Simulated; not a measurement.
Records of electronic-structure calculations.

## Magnetic state of CaNi5H from several starts

The structure is orthorhombic, space group Cmmm (No. 65). The conventional cell has a = 4.896 Å, b = 8.920 Å, c = 3.902 Å, α = 90.00°, β = 90.00°, γ = 90.00°. Ca has 2 H at 2.45 Å nearest. Nearest to Ni lie 1 H at 1.61 Å and 4 Ni at 2.38 Å. Ni has 2 H at 1.95 Å and 8 Ni at 2.53 to 2.54 Å nearest. Ni has 8 Ni at 2.38 to 2.54 Å nearest. Nearest to H lie 4 Ni at 1.61 to 1.95 Å and 2 Ca at 2.45 Å. Farther neighbours are not listed.

```
method                    : PBE; plane-wave spin-polarised DFT, collinear, default PAW files, self-consistent single point (and 1 further level or step)
program                   : unnamed code
settings of one run       : cutoff 420 eV, 8×8×10 k-mesh, Fermi-Dirac occupations, smearing width 0.15 eV, search for lower states off, start orbitals atoms, PAW set soft 2
cost                      : 2 runs, 1.7 min in all on 4 threads of Arm Neoverse V2, shared host (the runs of this entry)
notes                     : The program’s warnings: seeded moment not kept. Functional: PBE. The cell is a computed entry of a database, at its computed volume; whether it is the phase that this substance takes at low temperature was not checked, so the results belong to this structure alone. The program’s own search for lower states was off in the run that this rests on.
lowest state found        : non-magnetic
starts that kept a moment : 0 of 2
```

None of the 2 starts keeps a moment, so these runs find no magnetism at this level; orders in larger cells may still exist. The runs' energies spread over under 0.001 meV an atom.

[Logs and program files are shortened in this print: banners, set-up blocks, solver, clock and traceback lines can be left out without a mark of their own.]

[Logs are printed without paths, hosts, clocks, repeated set-up lines and the standing remarks that a program may print on its own settings, such as how far it seeks lower states.]

[Hosts, paths, dates, database ids (printed as entryN), source tags and the programs' standing remarks are cut or masked in the printed files.]

[Where a cell is said to come from a database of computed structures, the database is the Materials Project.]
